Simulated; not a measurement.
# Calculated records

## Cs2NaYBr6: spectral function in the small cell's zone

The structure is cubic, space group Fm-3m (No. 225). Conventional cell: a = 11.305 Å, b = 11.305 Å, c = 11.305 Å, α = 90.00°, β = 90.00°, γ = 90.00°. Nearest to Cs lie 12 Br at 4.00 Å. Y has 6 Br at 2.77 Å nearest. Br has 1 Y at 2.77 Å and 1 Na at 2.89 Å and 4 Cs at 4.00 Å nearest. Na has 6 Br at 2.89 Å nearest. Farther neighbours and most contacts between anions are not listed.

- method: DFT, LDA, plane-wave PAW, default files, scalar-relativistic
- program: unnamed code
- settings of one run: cutoff 420 eV, 4×4×4 k-mesh, Fermi-Dirac occupations, smearing width 0.02 eV, photon energies (21.2, 40.8, 150, 1486.7, 5950) eV, gaussian fwhm 0.35 eV, lorentzian fwhm at zero 0.2 eV, lorentzian slope 0.05 eV per eV, sample temperature 77 K, light linear, analyser angle 30 deg from the beam (unpolarised) or the polarisation (linear), emission gaussian fwhm 0.3 eV, DOS k mesh 6×6×6, DOS method tetrahedron, spectral half width 0.2 eV, supercell matrix ([0, 1, 1], [1, 0, 1], [1, 1, 0]), primitive lattice ([5.65235, 0.0, 0.0], [0.0, 5.65235, 0.0], [0.0, 0.0, 5.65235]) Å, paw
- cost: 2 runs, 87 s in all on 4 threads of AMD EPYC 9R14 (Zen 4), shared host (the runs of this entry)
- notes: Spin–orbit coupling is left out, which matters for the heavy atoms here. Semilocal Kohn–Sham gaps are too small.
- least gap of the main run, on its meshes and path: 4.09 eV
- valence top among the solved points: 0.00 eV, weight 0.99 at (0.50, 0.50, 0.50) of the small cell's zone
- conduction bottom among the solved points: 4.09 eV, weight 0.67 at (0.00, 0.00, 0.00) of the small cell's zone
- weight of the stored levels near the edges (6 eV each way at most) held by levels of under half a state: 12 %, in 12.1 levels a point
- strongest listed peak within 13 eV of the zero, at 1486.7 eV: 0.5 eV binding, mostly Br 4p
- strongest listed peak within 13 eV of the zero, at 21.2 eV: 0.5 eV binding, mostly Br 4p
- Y 4d centre of the filled part: -3.83 eV (1.9 states an atom)

In Cs2NaYBr6, 70 % of the unfolded weight of the stored levels near the edges (6 eV each way at most) lies in levels of weight 0.8 or more, which follow one band of the small cell, and 12 % in levels under 0.5 (counting the strongest levels, 40 or so a point); close or degenerate levels can share a band's weight without a visible splitting, and the cell has a gap of 4.09 eV. At 21.2 eV the valence spectrum has its highest listed peaks within 10.8 eV at 0.5 eV (Br 4p), 1.6 eV (Br 4p) and 6.5 eV (Cs 5p).

[Hosts, paths, dates, database ids (printed as entryN), source tags and the programs' standing remarks are cut or masked in the printed files.]

[Maps of the electrostatic potential energy from the program leave out the sawtooth potential of an applied field or a dipole correction, so their vacuum need not be flat; work functions include it.]
